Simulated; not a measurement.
# V_Si (Si site 1) in SiC (P6_3mc), charge −1

How does the lattice of SiC (P6_3mc) respond to V_Si (Si site 1) at charge −1, and which states lie at the filling edge? The model is a cell of 96 host atoms with 1 Si taken out.

Method: plane-wave PAW DFT, r2SCAN; relaxation and single points of a defect supercell at fixed charge in a uniform background.

### Step 1. The structure

The cell holds 95 atoms: 47 Si and 48 C. Its edges and angles: a = 10.661 Å, b = 10.661 Å, c = 10.076 Å, α = 90.0°, β = 90.0°, γ = 120.0°. It derives from SiC (space group P6_3mc). Nearest the centre at fractional (0.500, 0.500, 0.500): C67 at 1.88 Å, C45 at 1.88 Å, C91 at 1.88 Å, C87 at 1.89 Å, Si27 at 3.08 Å, Si50 at 3.08 Å, Si73 at 3.08 Å, Si74 at 3.08 Å. The cell carries charge −1.

Screening for the image-charge correction: ε∞ = (7.09, 7.09, 7.40), ε0 = (10.40, 10.40, 11.11), computed on the host (DFPT, PBEsol, on the r2SCAN cell), and a cell off the functional's own equilibrium shifts the ionic part.

The cell's shortest repeat is 10.1 Å.

Spin is on, and the cell's moment is fixed at 3 μB.

### Step 2. Geometry, r2SCAN

Each atom starts 0.05 Å or so off its site in a random direction: a symmetric start keeps its symmetry, and would miss off-centre moves and Jahn–Teller distortions. Forces are taken at the zone centre alone. The cell holds 1 electron more than the neutral one, with a uniform background that keeps it neutral on the whole. The moment is locked at 3 μB to get this spin state; other moments, where tried, are runs of their own.

The input, qm1_M3.relax_smeared/input.yaml:

```yaml
crystal:
  lattice:
    - [4.61640126, 2.66528051, 0.0]
    - [-4.61640126, 2.66528051, 0.0]
    - [0.0, 0.0, 10.07645233]
  atoms:
    - { symbol: Si, position: [0.0, 0.0, 0.49984802] }
    - { symbol: Si, position: [0.33333333, 0.66666667, 0.49984802] }
    - { symbol: Si, position: [0.66666667, 0.33333333, 0.49984802] }
    - { symbol: Si, position: [0.0, 0.66666667, 0.24991346] }
    - { symbol: Si, position: [0.33333333, 0.33333333, 0.24991346] }
    - { symbol: Si, position: [0.66666667, 0.0, 0.24991346] }
    - { symbol: Si, position: [0.0, 0.33333333, 0.749914] }
    - { symbol: Si, position: [0.33333333, 0.0, 0.749914] }
    - { symbol: Si, position: [0.66666667, 0.66666667, 0.749914] }
    - { symbol: Si, position: [0.0, 0.0, 0.99984839] }
    - { symbol: Si, position: [0.33333333, 0.66666667, 0.99984839] }
    - { symbol: Si, position: [0.66666667, 0.33333333, 0.99984839] }
    - { symbol: C, position: [0.0, 0.0, 0.18727964] }
    - { symbol: C, position: [0.33333333, 0.66666667, 0.18727964] }
    - { symbol: C, position: [0.66666667, 0.33333333, 0.18727964] }
    - { symbol: C, position: [0.0, 0.0, 0.68728286] }
    - { symbol: C, position: [0.33333333, 0.66666667, 0.68728286] }
    - { symbol: C, position: [0.66666667, 0.33333333, 0.68728286] }
    - { symbol: C, position: [0.0, 0.66666667, 0.43794789] }
    - { symbol: C, position: [0.33333333, 0.33333333, 0.43794789] }
    - { symbol: C, position: [0.66666667, 0.0, 0.43794789] }
    - { symbol: C, position: [0.0, 0.33333333, 0.93794574] }
    - { symbol: C, position: [0.33333333, 0.0, 0.93794574] }
    - { symbol: C, position: [0.66666667, 0.66666667, 0.93794574] }
  supercell: [2, 2, 1]
  defects: [{ vacancy: 72 }]
total_charge: -1
basis:
  ecutwfc: 500
  xc_grid: 2
hamiltonian:
  xc: r2scan
kpoints:
  mp_grid: { grid: [1, 1, 1] }
magnetization:
  spin_polarized: true
  initial_magnetization: 3
  spin_locking: { lock_magnetization: hard }
scf:
  occupations: { method: fermi_dirac, width: 0.01 }
  max_iter: 80
output:
  forces: true
  charged_corrections: { epsilon: [7.09, 7.09, 7.4], static_epsilon: [10.4, 10.4, 11.11] }
relax:
  f_tol: 0.01
  max_steps: 80
  random_displacement: { amplitude: 0.05, seed: 533 }
checkpoint:
  write: "../qm1_M3.relax_smeared.run"
  compress: false
  write_wavefunctions: true
  write_every: 100000
```

Started as:

```bash
> dft run input.yaml --threads 4 --pin off --max-ram 9420MiB --backend cpu --events-out ev --progress --plain --runs-dir out
```

Numbers of over 12 decimals in the logs are rounded to 6 here.

Output:

```text
[... repeated set-up lines and file paths are left out, and long positions are rounded to six places ...]
Warning: This run holds its total moment fixed (magnetization.spin_locking.lock_magnetization: hard) and mixes its density by anderson or broyden (scf.mixing.algorithm, typed or taken by auto). [...]
Engine: dft, aarch64-unknown-linux-gnu
Pseudopotentials: kind: paw
Pseudopotential: Si, paw, valence charge 4, recommended cutoff 500 eV (meta_gga), Si.paw
Pseudopotential: C, paw, valence charge 4, recommended cutoff 500 eV (meta_gga), C.paw
Functional definition: r2SCAN
  parameter k0 = 0.174
  parameter k1 = 0.065
  parameter a1 = 4.9479
  exchange = r2scan_x(k0 = k0, k1 = k1, a1 = a1)
  correlation = r2scan_c
Crystal: 95 atoms, lattice volume = 991.846 Å³
Basis set: ecut = 500 eV, 25243 PW (Γ), exchange–correlation on 160×160×150 points (8 copies of the dense FFT grid, shifted against one another)
Bands: 287, of which v1, the nominal top of the filled ones, is band 191 counted from 1 (190 counted from 0)
Symmetry: 1 space group operations
k-points: 1
Non-local potential: Si, projectors of the file, l = 0: 2, l = 1: 2, l = 2: 2
Non-local potential: C, projectors of the file, l = 0: 2, l = 1: 2, l = 2: 1
PAW form: soft (Blöchl's): semilocal exchange-correlation on the pseudo side does not see the compensation charge
PAW frozen core: Si, regenerated for the run's functional (the file was generated under x = pbe(κ = 0.804, μ = 0.219515), c = pbe(β = 0.066725))
PAW frozen core: C, regenerated for the run's functional (the file was generated under x = pbe(κ = 0.804, μ = 0.219515), c = pbe(β = 0.066725))
PAW one-centre angular grid: Si, 302 points (default); XC on 160 Gauss nodes
PAW one-centre angular grid: C, 302 points (default); XC on 239 of its mesh's 2573 points in the sphere
Initial density: superposition of atomic densities (chi_scale 0.1, normalization cell)
Starting moments: Σ|m| = 3 μB on 95 of 95 sites
Initial wavefunctions: pseudopotential atomic-orbital guess
Functional: x = r2scan, c = r2scan; τ floored in thin density (d = 2e-4 eV/Å³)
SCF iter   1: F=—  HF=-42181.791729 eV  |F-HF|=—  |Δ(HF+E_count)|=         —  Δρ=7.26e-2 (↑7.26e-2 ↓7.19e-2)  dr2=2.50e2  dr2_τ=6.96e0  dr2_m=7.92e-1  M=3.000 μB ∫|m|=3.035 μB  β_m=1.20  ethr=3.10e-3  ⟨swp⟩=6.0  Hψ=2617  notcnv=0  defer=92
preconditioner: auto → Resta (q_TF=auto, 2.326 Å⁻¹)  ε∞=3.9  [insulator: Δε(μ)=1.233 eV  Ē_g=13.469 eV  σ=0.010 eV  W_gap=1.00  n_scr=210 (ndim 8)  ℏωp=23.0 eV  f_vac=0.000  D(μ)=0.00/eV (n_scr^D=0)  ε∞_Penn≈3.9]
spin=Collinear: Resta preconditioning applied to the charge; magnetization (m = ρ↑ − ρ↓) channel mixes plain (no charge-response kernel on spin).
SCF iter   2: F=—  HF=-42136.948169 eV  |F-HF|=—  |Δ(HF+E_count)|=    4.48e1  Δρ=4.21e-2 (↑4.20e-2 ↓4.21e-2)  dr2=8.39e1  dr2_τ=5.53e-1  dr2_m=1.14e-2  M=3.000 μB ∫|m|=3.347 μB  β_m=1.20  ethr=3.10e-3  ⟨swp⟩=3.5  Hψ=1072  notcnv=0  defer=178  κ⁻¹=1.0e0(r=1)
SCF iter   3: F=—  HF=-42121.611507 eV  |F-HF|=—  |Δ(HF+E_count)|=    1.53e1  Δρ=1.60e-2 (↑1.60e-2 ↓1.57e-2)  dr2=7.32e0  dr2_τ=3.20e-2  dr2_m=1.56e-2  M=3.000 μB ∫|m|=3.510 μB  β_m=1.20  ethr=3.10e-3  ⟨swp⟩=2.5  Hψ=1060  notcnv=0  defer=178  κ⁻¹=7.8e-2(r=2)
SCF iter   4: F=—  HF=-42122.355593 eV  |F-HF|=—  |Δ(HF+E_count)|=   7.44e-1  Δρ=1.04e-2 (↑1.04e-2 ↓1.04e-2)  dr2=2.47e0  dr2_τ=1.39e-2  dr2_m=1.25e-3  M=3.000 μB ∫|m|=3.451 μB  β_m=1.20  ethr=1.92e-3  ⟨swp⟩=3.0  Hψ=775  notcnv=0  defer=178  κ⁻¹=3.5e-3(r=3)
SCF iter   5: F=—  HF=-42122.780905 eV  |F-HF|=—  |Δ(HF+E_count)|=   4.25e-1  Δρ=1.53e-3 (↑1.53e-3 ↓1.47e-3)  dr2=5.14e-2  dr2_τ=9.83e-4  dr2_m=4.97e-3  M=3.000 μB ∫|m|=3.406 μB  β_m=1.20  ethr=6.49e-4  ⟨swp⟩=2.5  Hψ=745  notcnv=0  defer=178  κ⁻¹=2.7e-4(r=4)
SCF iter   6: F=—  HF=-42122.794773 eV  |F-HF|=—  |Δ(HF+E_count)|=   1.39e-2  Δρ=7.69e-4 (↑7.69e-4 ↓7.66e-4)  dr2=1.53e-2  dr2_τ=1.48e-4  dr2_m=1.42e-4  M=3.000 μB ∫|m|=3.415 μB  β_m=1.20  ethr=1.35e-5  ⟨swp⟩=2.5  Hψ=770  notcnv=0  defer=178  κ⁻¹=1.0e-4(r=5)
SCF iter   7: F=—  HF=-42122.794648 eV  |F-HF|=—  |Δ(HF+E_count)|=   1.26e-4  Δρ=4.73e-4 (↑4.54e-4 ↓4.73e-4)  dr2=4.58e-3  dr2_τ=3.98e-5  dr2_m=5.75e-5  M=3.000 μB ∫|m|=3.417 μB  β_m=1.20  ethr=4.02e-6  ⟨swp⟩=2.0  Hψ=706  notcnv=0  defer=178  κ⁻¹=1.6e-5(r=6)
SCF iter   8: F=—  HF=-42122.795615 eV  |F-HF|=—  |Δ(HF+E_count)|=   9.67e-4  Δρ=1.65e-4 (↑1.62e-4 ↓1.65e-4)  dr2=6.29e-4  dr2_τ=7.72e-6  dr2_m=1.76e-5  M=3.000 μB ∫|m|=3.413 μB  β_m=1.20  ethr=1.20e-6  ⟨swp⟩=2.0  Hψ=791  notcnv=0  defer=178  κ⁻¹=2.4e-6(r=7)
SCF iter   9: F=—  HF=-42122.796344 eV  |F-HF|=—  |Δ(HF+E_count)|=   7.29e-4  Δρ=4.62e-5 (↑4.62e-5 ↓4.61e-5)  dr2=7.38e-5  dr2_τ=6.84e-7  dr2_m=2.12e-6  M=3.000 μB ∫|m|=3.411 μB  β_m=1.20  ethr=1.65e-7  ⟨swp⟩=2.0  Hψ=891  notcnv=0  defer=178  κ⁻¹=5.2e-7(r=8)
SCF iter  10: F=—  HF=-42122.796340 eV  |F-HF|=—  |Δ(HF+E_count)|=   4.73e-6  Δρ=2.36e-5 (↑2.30e-5 ↓2.36e-5)  dr2=1.50e-5  dr2_τ=1.11e-7  dr2_m=4.10e-7  M=3.000 μB ∫|m|=3.411 μB  β_m=1.20  ethr=1.94e-8  ⟨swp⟩=2.0  Hψ=710  notcnv=0  defer=178  κ⁻¹=1.9e-7(r=8)
SCF iter  11: F=—  HF=-42122.796328 eV  |F-HF|=—  |Δ(HF+E_count)|=   1.20e-5  Δρ=1.23e-5 (↑1.23e-5 ↓1.21e-5)  dr2=4.24e-6  dr2_τ=3.12e-8  dr2_m=2.64e-8  M=3.000 μB ∫|m|=3.412 μB  β_m=1.20  ethr=3.93e-9  ⟨swp⟩=2.0  Hψ=740  notcnv=0  defer=178  κ⁻¹=7.3e-7(r=8)
SCF iter  12: F=-42122.796324 eV  HF=-42122.796324 eV  |F-HF|=1.72e-7  |Δ(HF+E_count)|=   3.62e-6  Δρ=5.21e-6 (↑5.06e-6 ↓5.21e-6)  dr2=7.06e-7  dr2_τ=6.45e-9  dr2_m=1.44e-8  M=3.000 μB ∫|m|=3.412 μB  ethr=6.56e-10  ⟨swp⟩=4.0  Hψ=1348  notcnv=0
SCF 1 converged in 12 iterations: F = -42122.796324 eV  dr2 = 7.06e-7
  greatest PAW one-centre occupation: 0.699 electrons in one spin orbital (limit 2), on the C atom at site 66 (counted from 0), in its partial waves of l = 0
relax step   1: F+E_penalty+E_count = -42122.79632409 eV  Δ(F+E_penalty+E_count) = +0.000e0 eV  max|allowed force component| = 2.793e0 eV/Å  Δτ_max = 0.0000 Å  (12 SCF iters, dr2 threshold 2.50e-6 eV, accepted)
[... the SCF cycles and remarks between the steps are left out from here to the last step ...]
relax step   2: F+E_penalty+E_count = -42125.78956135 eV  Δ(F+E_penalty+E_count) = -2.993e0 eV  max|allowed force component| = 1.144e0 eV/Å  Δτ_max = 0.1533 Å  (8 SCF iters, dr2 threshold 1.00e-4 eV, accepted)
relax step   3: F+E_penalty+E_count = -42126.71630762 eV  Δ(F+E_penalty+E_count) = -9.267e-1 eV  max|allowed force component| = 6.369e-2 eV/Å  Δτ_max = 0.0607 Å  (7 SCF iters, dr2 threshold 8.18e-5 eV, accepted)
relax step   4: F+E_penalty+E_count = -42126.71964618 eV  Δ(F+E_penalty+E_count) = -3.339e-3 eV  max|allowed force component| = 1.599e-2 eV/Å  Δτ_max = 0.0121 Å  (8 SCF iters, dr2 threshold 2.54e-7 eV, accepted)
SCF iter   1: F=—  HF=-42126.719318 eV  |F-HF|=—  |Δ(HF+E_count)|=         —  Δρ=6.34e-5 (↑4.92e-5 ↓6.34e-5)  dr2=1.10e-4  dr2_τ=1.98e-5  dr2_m=7.11e-6  M=3.000 μB ∫|m|=3.423 μB  β_m=1.20  ethr=2.54e-7  ⟨swp⟩=4.0  Hψ=1294  notcnv=0  defer=178
SCF iter   2: F=—  HF=-42126.719348 eV  |F-HF|=—  |Δ(HF+E_count)|=   2.99e-5  Δρ=3.44e-5 (↑3.44e-5 ↓3.25e-5)  dr2=4.83e-5  dr2_τ=7.12e-8  dr2_m=1.55e-7  M=3.000 μB ∫|m|=3.423 μB  β_m=1.20  ethr=2.90e-8  ⟨swp⟩=2.0  Hψ=1006  notcnv=0  defer=178  κ⁻¹=1.0e0(r=1)
SCF iter   3: F=—  HF=-42126.719748 eV  |F-HF|=—  |Δ(HF+E_count)|=   3.99e-4  Δρ=1.77e-5 (↑1.71e-5 ↓1.77e-5)  dr2=1.17e-5  dr2_τ=2.57e-8  dr2_m=4.41e-8  M=3.000 μB ∫|m|=3.423 μB  β_m=1.20  ethr=1.27e-8  ⟨swp⟩=2.5  Hψ=691  notcnv=0  defer=178  κ⁻¹=1.8e-1(r=2)
SCF iter   4: F=—  HF=-42126.719746 eV  |F-HF|=—  |Δ(HF+E_count)|=   1.82e-6  Δρ=5.96e-6 (↑5.96e-6 ↓5.35e-6)  dr2=1.03e-6  dr2_τ=5.37e-9  dr2_m=1.79e-8  M=3.000 μB ∫|m|=3.423 μB  β_m=1.20  ethr=3.08e-9  ⟨swp⟩=2.0  Hψ=691  notcnv=0  defer=178  κ⁻¹=9.9e-3(r=3)
SCF iter   5: F=—  HF=-42126.719746 eV  |F-HF|=—  |Δ(HF+E_count)|=   1.21e-7  Δρ=3.13e-6 (↑2.93e-6 ↓3.13e-6)  dr2=3.10e-7  dr2_τ=1.20e-9  dr2_m=3.54e-9  M=3.000 μB ∫|m|=3.423 μB  β_m=1.20  ethr=2.71e-10  ⟨swp⟩=2.0  Hψ=739  notcnv=0  defer=178  κ⁻¹=2.8e-3(r=4)
SCF iter   6: F=-42126.719746 eV  HF=-42126.719746 eV  |F-HF|=4.77e-9  |Δ(HF+E_count)|=   5.61e-8  Δρ=1.51e-6 (↑1.26e-6 ↓1.51e-6)  dr2=6.46e-8  dr2_τ=3.38e-10  dr2_m=1.69e-9  M=3.000 μB ∫|m|=3.423 μB  ethr=2.62e-11  ⟨swp⟩=4.0  Hψ=1420  notcnv=0
SCF 5 converged in 6 iterations: F = -42126.719746 eV  dr2 = 6.46e-8
relax step   5: F+E_penalty+E_count = -42126.71974621 eV  Δ(F+E_penalty+E_count) = -1.000e-4 eV  max|allowed force component| = 2.073e-3 eV/Å  Δτ_max = 0.0018 Å  (6 SCF iters, accepted)
NSCF: frozen V_eff on 1 k-points
the band table was solved once a step of the walk had ended and its energy, with any forces and stress, was formed, with the checks that follow a solve (2891 applications of the Hamiltonian). They found nothing against the state; [...]
iter 1 solved again at ethr=1.70e-11 eV; its pass at ethr=3.10e-3 eV (dr2=6.46e-8 eV) is discarded
SCF iter   1: F=—  HF=-42126.719746 eV  |F-HF|=—  |Δ(HF+E_count)|=         —  Δρ=1.51e-6 (↑1.26e-6 ↓1.51e-6)  dr2=6.45e-8  dr2_τ=3.38e-10  dr2_m=1.69e-9  M=3.000 μB ∫|m|=3.423 μB  β_m=1.20  ethr=1.70e-11  ⟨swp⟩=1.0  Hψ=1600  notcnv=0
SCF iter   2: F=-42126.719746 eV  HF=-42126.719746 eV  |F-HF|=4.23e-9  |Δ(HF+E_count)|=   1.12e-8  Δρ=1.03e-6 (↑9.65e-7 ↓1.03e-6)  dr2=3.49e-8  dr2_τ=1.33e-10  dr2_m=1.23e-10  M=3.000 μB ∫|m|=3.423 μB  ethr=1.69e-11  ⟨swp⟩=3.0  Hψ=1252  notcnv=0
SCF 6 converged in 2 iterations: F = -42126.719746 eV  dr2 = 3.49e-8
NSCF: frozen V_eff on 1 k-points
the band table was solved once a step of the walk had ended and its energy, with any forces and stress, was formed, with the checks that follow a solve (1867 applications of the Hamiltonian). They found nothing against the state; [...]
SCF converged after 2 iterations
Stability not checked: this state was not tested for a lower state beside it, because the mixer in use, unlike msr1, does not test its closes by its own steps (another_mixer; see scf.mixing.algorithm and scf.lower_state_search)
Magnetization: 3.0000 μB (192.0000 up, 189.0000 down)
Absolute magnetization: 3.4286 μB (∫|ρ↑−ρ↓|, with the PAW one-centre terms)
Spin contamination: 0.0372 ħ² per cell (⟨S²⟩ above its minimum at these occupations)
Per-site moments (μB) at R_I (Å): [(0.000903935, 0.776028), (-0.00176602, 0.754801), (-0.00176551, 0.754801), [... 92 left out ...]
Free energy (F): -42126.719746 eV
Harris-Foulkes:  -42126.719746 eV  (|F-HF|=4.23e-9)
Internal energy: -42126.719746 eV  (E = F + TS)
E sigma→0 (E₀):  -42126.719746 eV
Fermi energy:    10.232121 (↑ 10.640217, ↓ 10.165271) eV
--- Per-component energies (eV) ---
  E_band       = 1142.978145
  E_kinetic    = 6500.518751
  E_local      = -5222.782352  (includes V_loc(G=0)·N_el)
  E_nonlocal   = 2399.753524
  E_hartree    = 1645.071065
  E_xc         = -4819.754630
  E_vxc        = -5652.654990  (∫ρ·V_xc dr)
  E_paw        = -29255.740562  (= ΣΔE_a)
  E_vpaw       = -437.708351  (= ΣTr[D̂ρ^β])
  E_aug_tail   = 0.000390  (compensation charges beyond the density's cutoff)
  E_vtau       = 265.710155  (kinetic-family band-sum trace: ∫τ·v_τ [+ j·A + Jᵃ·Aᵃ] dr)
  E_ewald      = -13369.004441
  E_core_change = -4.781489  (= ΣΔE_core)
  E_smearing   = -0.000000  (= −TS)
  E_closure    = -0.000000  (closes the sum)
  E_deformation_potential = -17.843897  (in the stress; not in F)
  Σ components = -42126.719746   (vs F -42126.719746, Δ=0.00e0)
--- Forces (eV/Å), atoms counted from 1 ---
  atom   1  Si    -0.00008738     0.00068966     0.00018633
  atom   2  Si     0.00060981    -0.00040413     0.00011385
  atom   3  Si    -0.00059972    -0.00061922     0.00042211
  [... 23 atoms left out ...]
  atom  27  Si    -0.00060743     0.00078128     0.00061656
  [... 17 atoms left out ...]
  atom  45  C      0.00023580    -0.00000331     0.00031137
  [... 4 atoms left out ...]
  atom  50  Si     0.00026434     0.00095058     0.00055647
  [... 16 atoms left out ...]
  atom  67  C      0.00016560    -0.00022803     0.00025709
  [... 5 atoms left out ...]
  atom  73  Si    -0.00159296     0.00002678     0.00067675
  atom  74  Si     0.00177811    -0.00020066     0.00086560
  [... 12 atoms left out ...]
  atom  87  C     -0.00005714    -0.00002007    -0.00022462
  [... 3 atoms left out ...]
  atom  91  C      0.00004533    -0.00001457     0.00022714
  [... 4 atoms left out ...]
  max |Σ_I F_I| component: 3.09e-3 eV/Å
--- Charged-cell corrections in eV (Makov–Payne, q = -1.000 e, ε = [10.400, 10.400, 11.110]) ---
  F (periodic)     = -42126.719746  (uncorrected; the corrections below are reported, never added to it)
  E_corr1          = +0.194247  (monopole, q²α_M/2ε̄L, of the cell on which ε is isotropic)
  F Makov-Payne    = -42126.525499  (F + E_corr1; no measured alignment; for a localised charge, not one spread in a band: unchecked)
  no potential alignment in this run, which stands beside a crystal: run the host's input off dft write-host-input, and read the two finished runs by dft place-levels (neither reads a slab, a wire or a sheet, whose cell leaves a vacuum)
--- Band table (eV) ---
  k-point 0 ↑: bands = ["-7.0537", "-5.8576", "-5.8108", "-5.6581", [... 279 left out ...] "17.9256", "18.0023", "18.0489", "18.0489"]
  k-point 0 ↓: bands = ["-7.0263", "-5.8371", "-5.7695", "-5.6480", [... 279 left out ...] "17.9290", "18.0014", "18.0682", "18.0682"]
--- Relaxed structure (5 steps of the walk, 5 accepted, 0 SCFs on fresh bases) ---
  F+E_penalty+E_count = -42126.71974621 eV   max|allowed force component| = 2.073e-3 eV/Å
  atoms:
    - { symbol: Si, position: [-0.000471, -0.000509, 0.499607] }
    - { symbol: Si, position: [0.167986, 0.333381, 0.500206] }
    - { symbol: Si, position: [0.333420, 0.167953, 0.500205] }
    [... 23 atoms left out ...]
    - { symbol: Si, position: [0.334876, 0.667153, 0.500204] }
    [... 17 atoms left out ...]
    - { symbol: C, position: [0.317779, 0.500267, 0.431901] }
    [... 4 atoms left out ...]
    - { symbol: Si, position: [0.667192, 0.334838, 0.500204] }
    [... 16 atoms left out ...]
    - { symbol: C, position: [0.500306, 0.317749, 0.431902] }
    [... 5 atoms left out ...]
    - { symbol: Si, position: [0.665735, 0.832580, 0.500204] }
    - { symbol: Si, position: [0.832618, 0.665699, 0.500204] }
    [... 12 atoms left out ...]
    - { symbol: C, position: [0.500304, 0.500266, 0.704275] }
    [... 3 atoms left out ...]
    - { symbol: C, position: [0.682823, 0.682786, 0.431903] }
    [... 4 atoms left out ...]
```

Elapsed: 2.6 min, on 4 threads of Arm Neoverse V1, shared host; peak memory 2.6 GiB; 10 min of CPU time.

Step by step:

| step | energy less that of the first step (eV) | largest force component (eV/Å) |
| --- | --- | --- |
| 1 | 0.0000 | 2.7934 |
| 2 | -2.9932 | 1.1439 |
| 3 | -3.9200 | 0.0637 |
| 4 | -3.9233 | 0.0160 |
| 5 | -3.9234 | 0.0021 |

The atoms that moved most (Å, from the sites as typed, ahead of the random displacement, the mean shift of all atoms taken out):

| atom | dx | dy | dz | length |
| --- | --- | --- | --- | --- |
| C45 | -0.146 | -0.085 | -0.059 | 0.179 |
| C67 | 0.146 | -0.084 | -0.059 | 0.179 |
| C91 | 0.000 | 0.169 | -0.059 | 0.179 |
| C87 | 0.000 | 0.000 | 0.173 | 0.173 |
| C93 | -0.013 | 0.007 | 0.004 | 0.015 |
| C94 | 0.013 | 0.007 | 0.004 | 0.015 |
| C24 | 0.000 | -0.014 | 0.004 | 0.015 |
| Si73 | -0.002 | -0.012 | 0.005 | 0.013 |

The largest force component ends at 0.0021 eV/Å, within the tolerance of 0.01 eV/Å. The energy fell by 3.92 eV, counted from the randomly displaced start.

The atoms nearest to the centre after the run:

| atom | distance (Å) |
| --- | --- |
| C87 | 2.060 |
| C45 | 2.061 |
| C67 | 2.062 |
| C91 | 2.066 |
| Si2 | 3.065 |
| Si3 | 3.066 |
| Si27 | 3.068 |
| Si50 | 3.069 |
| Si9 | 3.069 |
| Si73 | 3.071 |
| Si74 | 3.071 |
| Si78 | 3.072 |
| Si79 | 3.072 |
| Si30 | 3.076 |
| Si52 | 3.077 |
| Si76 | 3.079 |

[end of part 1 of 3]

[Logs are printed without paths, hosts, clocks, repeated set-up lines and the standing remarks that a program may print on its own settings, such as how far it seeks lower states.]

[Hosts, paths, dates, database ids (printed as entryN), source tags and the programs' standing remarks are cut or masked in the printed files.]

[A defect's name tells the site on which it was built; relaxed atoms can leave that site.]

[For some hosts the program warned that the k-mesh of the response run may be too coarse for force constants and the static dielectric constant; such warnings are not shown here.]
